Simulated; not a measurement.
# V_O (site 1) (0) in a 80-atom cell of CaAl2SiO6 (C2), part 2 of 3

One charge state (0) of a vacancy in CaAl2SiO6 (C2), run in a cell of 80 host atoms with 1 O taken out.

Plane-wave PAW DFT, PBEsol; relaxation and single points of a defect supercell.

So far: Set-up; Geometry, PBEsol.

### 3. Single point on the relaxed structure

Level of this step: plane-wave PAW DFT, PBEsol; single point of a neutral defect supercell on the structure relaxed with PBEsol; PAW set soft_1.

The relaxed structure is kept and the sampling changed to a 2×2×2 shifted mesh. This run also reports how far each state near the gap is spread.

The sampling is now a 2×2×2 shifted mesh.

Contents of q0.point/input.yaml:

```yaml
crystal:
  checkpoint: "../q0.relax.run"
  host: checkpoint
basis:
  ecutwfc: 420
  xc_grid: 2
hamiltonian:
  xc: pbesol
  pseudopotentials: { kind: paw, paw: { folder: soft_1 }, xc_functional: pbe }
kpoints:
  mp_grid: { grid: [2, 2, 2], shift: [0.5, 0.5, 0.5] }
scf:
  occupations: { method: fermi_dirac, width: 0.01 }
  max_iter: 80
output:
  forces: true
  eigenvalues: true
  charged_corrections:
    epsilon: [[3.17, 0.0, 0.05], [0.0, 3.19, 0.0], [0.05, 0.0, 3.27]]
    static_epsilon: [9.52, 8.94, 9.96]
    defect_position: [0.342257, 0.521111, 0.574225]
  eigenstates: { localisation: true }
  populations: true
  band_densities: [{ bands: [v1, v1] }, { bands: [c1, c1] }]
  write_density: true
  write_potential: true
  volumetric_format: npy
  elf: true
checkpoint:
  read: "../q0.relax.run"
  write: "../q0.point.run"
  compress: false
  write_wavefunctions: false
  write_every: 100000
```

On the command line:

```console
$ dft run input.yaml --threads 4 --pin off --max-ram 7536MiB --backend cpu --events-out ev --progress --plain --runs-dir out
```

Numbers of over 12 decimals in the logs are rounded to 6 here.

The log of the run:

```text
[...]
crystal.checkpoint: the structure is that of <dir>, a `relax` run, at its step 7: its result, under pbesol at a charge of 0 e; 79 atoms read, 0 with a starting moment; crystal.structure_sha256 for this input is
[...]
Crystal: 79 atoms, lattice volume = 842.379 Å³
Basis set: ecut = 420 eV, 16435 PW (Γ), exchange–correlation on 144×144×180 points (8 copies of the dense FFT grid, shifted against one another)
Bands: 300, of which v1, the nominal top of the filled ones, is band 221 counted from 1 (220 counted from 0)
Symmetry: 1 space group operations
[...]
k-points: 4 of 8 (time reversal used)
[...]
iter 1 solved again at ethr=4.13e-7 eV; its pass at ethr=3.10e-3 eV (dr2=1.83e-3 eV) is discarded
[...]
SCF iter   6: F=-54194.370664 eV  HF=-54194.370664 eV  |F-HF|=1.24e-10  |Δ(HF+E_count)|=   3.22e-8  Δρ=9.94e-7  dr2=7.50e-9  ethr=2.26e-11  ⟨swp⟩=15.0  Hψ=8289  notcnv=0
SCF 1 converged in 6 iterations: F = -54194.370664 eV  dr2 = 7.50e-9
[...]
SCF converged after 6 iterations
Free energy (F): -54194.370664 eV
[...]
Internal energy: -54194.370664 eV  (E = F + TS)
E sigma→0 (E₀):  -54194.370664 eV
Fermi energy:    10.023871 eV
[...]
--- Forces (eV/Å), atoms counted from 1 ---
  atom   1  Ca     0.01252454     0.01019637    -0.00497385
  atom   2  Ca    -0.00675869    -0.00591520    -0.00211821
  [... 7 atoms left out ...]
  atom  10  Al    -0.02235059     0.00494190    -0.01810374
  [... 9 atoms left out ...]
  atom  20  Al     0.01053445    -0.01464243    -0.00426001
  [... 1 atom left out ...]
  atom  22  Al     0.02773359    -0.00425551     0.03081350
  [... 23 atoms left out ...]
  atom  46  O     -0.01849550     0.00299775    -0.00013021
  [... 4 atoms left out ...]
  atom  51  O     -0.00584112     0.01668843     0.01106532
  [... 5 atoms left out ...]
  atom  57  O     -0.01947688     0.01418283     0.00024472
  [... 3 atoms left out ...]
  atom  61  O     -0.00608521    -0.00738676    -0.01680320
  [... 11 atoms left out ...]
  atom  73  O     -0.00386962    -0.00835389     0.00021790
  [... 3 atoms left out ...]
  atom  77  O     -0.00296169     0.00726213    -0.00327178
  [... 2 atoms left out ...]
  max |Σ_I F_I| component: 1.39e-5 eV/Å
--- Band table (eV) ---
[...]
[... further k-points left out ...]
--- Löwdin populations: 79 sites ---
  site symbol       q [e]
     0     Ca      8.2082
     1     Ca      8.1937
  [... 7 atoms left out ...]
     9     Al      2.2941
  [... 9 atoms left out ...]
    19     Al      1.9191
  [... 1 atom left out ...]
    21     Al      2.0459
  [... 23 atoms left out ...]
    45      O      6.8605
  [... 4 atoms left out ...]
    50      O      6.9077
  [... 5 atoms left out ...]
    56      O      6.7807
  [... 3 atoms left out ...]
    60      O      6.8186
  [... 11 atoms left out ...]
    72      O      6.8206
  [... 3 atoms left out ...]
    76      O      6.8558
  [... 2 atoms left out ...]
  spilling = 0.011835 (of n_electrons = 442.000000)
--- Band densities, each state counted as filled ---
  window                                       electrons  max residual (eV)  cut levels
  bands: [v1, v1]                               2.000000             3.6e-9           0
  bands: [c1, c1]                               2.000000             2.1e-4           0
```

Run time: 2.6 min. Hardware: 4 threads of Arm Neoverse N1, shared host; peak memory 4.5 GiB; 9.9 min of CPU time.

Reading the cycles: dr2 is the Hartree energy of the density residual (eV), the measure of convergence; HF is the Harris–Foulkes estimate of the energy, which meets the free energy F at convergence.

Under PBEsol at a 2×2×2 shifted mesh the largest force component on this structure is 0.03 eV/Å.

From eigenstates.tsv, first k-point; energies on the run's zero. The participation number counts the atoms that a state is spread over, of 79; bands count from 0.

| spin | band | energy (eV) | occupation | participation | largest share on | share |
| --- | --- | --- | --- | --- | --- | --- |
| both | 215 | 6.175 | 2.00 | 4.5 | O37 | 0.45 |
| both | 216 | 6.304 | 2.00 | 4.1 | O39 | 0.39 |
| both | 217 | 6.514 | 2.00 | 3.9 | O36 | 0.36 |
| both | 218 | 6.532 | 2.00 | 3.8 | O50 | 0.37 |
| both | 219 | 6.669 | 2.00 | 3.2 | O37 | 0.50 |
| both | 220 | 8.362 | 2.00 | 7.1 | Al10 | 0.31 |
| both | 221 | 11.647 | 0.00 | 70.0 | Al10 | 0.03 |
| both | 222 | 12.281 | 0.00 | 12.7 | Ca1 | 0.18 |
| both | 223 | 12.416 | 0.00 | 17.7 | Al20 | 0.14 |
| both | 224 | 12.890 | 0.00 | 27.2 | Ca4 | 0.12 |
| both | 225 | 12.956 | 0.00 | 35.9 | Ca4 | 0.07 |

Under PBEsol at the first k-point of a 2×2×2 shifted mesh, the highest filled state is spread over 7 of 79 atoms, and the lowest empty one, 3.28 eV above it, is spread over 70 of 79 atoms.

Löwdin populations of the atoms near the centre, and their excess over far atoms of the same element, which can also hold differences between inequivalent host sites (the log counts sites from 0):

| atom | distance from the centre (Å) | electrons | excess |
| --- | --- | --- | --- |
| Al10 | 1.57 | 2.294 | 0.487 |
| Al22 | 1.87 | 2.046 | 0.239 |
| Al20 | 2.07 | 1.919 | 0.112 |
| Ca1 | 2.38 | 8.208 | 0.021 |
| O57 | 2.46 | 6.781 | -0.071 |
| O46 | 2.57 | 6.860 | 0.009 |
| O73 | 2.67 | 6.821 | -0.031 |
| O51 | 2.70 | 6.908 | 0.056 |

Smooth density of the highest filled band in the bc plane at fractional x = 0.342, through the centre, with atoms of Ca and Al and O within 0.45 Å of it.

Ten steps, logarithmic in the rise over the least value, from '_' (0.00 Å⁻³) to '@' (0.21 Å⁻³), each cell a mean:
```
______________________________________________________
______________________________________________________
______________________________________________________
______________________________________________________
______________________________________________________
......__________..........____________________________
__....____----..::====++====::..______________________
..________--++--::++**######**++::________________....
..__________::::..++##%%%%@@@@%%**--....____________..
__________________--**%%%%@@@@@@@@**--....____________
__________________..--**##%%@@@@@@@@##==..____________
______________________--++**%%%%@@@@%%##==..__________
________________________..--++####%%%%##++--__________
____________________________..--++******++--..________
____________________________..::----------::..________
______________________________..--======::____________
________________________________::++++==::..__________
__________________________________::==++--____________
____________________________________..::::..__________
______________________________________________________
______________________________________________________
______________________________________________________
______________________________________________________
______________________________________________________
```
Columns run along b (9.6 Å), rows up along c (12.9 Å). Atoms in or near the plane, at fractional coordinates: Ca at (0.66, 0.34), Ca at (0.66, 0.84), Al at (0.66, 0.61), O at (0.52, 0.07), O at (0.97, 0.18), O at (0.97, 0.68).

Smooth density of the lowest empty band in the bc plane at fractional x = 0.342, through the centre, with atoms of Ca and Al and O within 0.45 Å of it.

Ten steps, logarithmic in the rise over the least value, from '_' (0.00 × 1e-2 Å⁻³) to '@' (4.68 × 1e-2 Å⁻³), each cell a mean:
```
----++****++++--::....::::..______..--++++++==--::::..
::==++==++++++++==--------::..::--::--++++++++==----::
--::====----================----++++--==++++++++======
==--....::__..::--==========++====++++==++++++++++++++
++==::________::::--------========--++++--======++++++
++++--..--::..--======------------::::----..::::--==++
--==--::++**--==******++==--::......____..______..----
**::::::::++==--**##%%##**==--::....______________==**
**==........::::++##%%%%##++====--::....__________..==
::::____......::==**######++==++**++==::......__......
::::::::::::....::==++****++==**%%%%%%**++--..........
..--======--::..__..::======--++##@@@@@@%%**--....____
::::==++++====--::....::--------##%%@@@@@@%%++--::....
..------========----::::::--==++++%%@@@@@@%%##++--::::
::..--==::::--======--------==**####%%@@%%%%##**==----
--::......__..::------======++**%%%%%%########**++====
==--..________....::------==++**%%@@%%%%##==++++++++++
==--..__..____....::::::::----==++####****==::----====
----::..::::....::::::....::::::--====--::..____..::::
++::......::::::::::::..____..::::::::......____..--++
**==......__....::--::..::--::__..............____..==
..::____........::--::..==**##++....::................
::--------::......::::::..==####==::------::::::......
..--++++++==--........::..__::==--..==++++==--::::..__
```
Columns run along b (9.6 Å), rows up along c (12.9 Å). Atoms in or near the plane, at fractional coordinates: Ca at (0.66, 0.34), Ca at (0.66, 0.84), Al at (0.66, 0.61), O at (0.52, 0.07), O at (0.97, 0.18), O at (0.97, 0.68).

ELF in the bc plane at fractional x = 0.342, through the centre, with atoms of Ca and Al and O within 0.45 Å of it. It is the smooth field of the valence electrons, not physical close to the nuclei.

Ten even steps from '_' (0.01) to '@' (0.99), each cell a mean:
```
##%%##++..____..==****==..__..::====--..__..------..::
==##%%%%++..____..--====::__::====::..______..--==--..
__--**##**::________......__--%%%%%%##--________..::..
______..::..________________..**%%%%%%%%++____________
____::::..______________________++##%%%%##::__________
....==**##**::____________________::==****::__::----::
++::::++##%%##==..__________________________..++######
##**--::++##%%##==..::--====::..__..::::::____==%%##**
##%%**::..--++**++::::**%%@@%%++....--++++==....==####
##%%##==..__..........==%%@@@@@@**....--++==--..__--**
..----::______......__..==%%@@@@@@##..__..::....______
==--..________--++++--....::++##@@@@##::........____--
##%%##==______..==****==..____..::==++==::::----::..--
==##%%%%++______..--++++::__::++++--..........--==::..
__--**##++..__________....__::##%%%%##==________..::..
______....____________________++%%%%%%%%++____________
__..::--::______________________==##%%%%%%--__________
..::++####**::____________________..==****::__::==--::
++::--**##%%##==..__________________________..++######
##**::--**##%%##--__::----::..____..::::::____++%%##**
##%%**::..==****==..--######**==..__--++++==....==####
####**--____......__..**##****%%**..__::++++--..__--**
::----::______......__::**##++**%%**..__..::::..______
==--..________--++==--....==##%%%%##==..__......____::
```
Columns run along b (9.6 Å), rows up along c (12.9 Å). Atoms in or near the plane, at fractional coordinates: Ca at (0.66, 0.34), Ca at (0.66, 0.84), Al at (0.66, 0.61), O at (0.52, 0.07), O at (0.97, 0.18), O at (0.97, 0.68).

(Part 2 of 3 ends here.)

[Logs are printed without paths, hosts, clocks, repeated set-up lines and the standing remarks that a program may print on its own settings, such as how far it seeks lower states.]

[Hosts, paths, dates, database ids (printed as entryN), source tags and the programs' standing remarks are cut or masked in the printed files.]

[A defect's name tells the site on which it was built; relaxed atoms can leave that site.]

[For some hosts the program warned that the k-mesh of the response run may be too coarse for force constants and the static dielectric constant; such warnings are not shown here.]
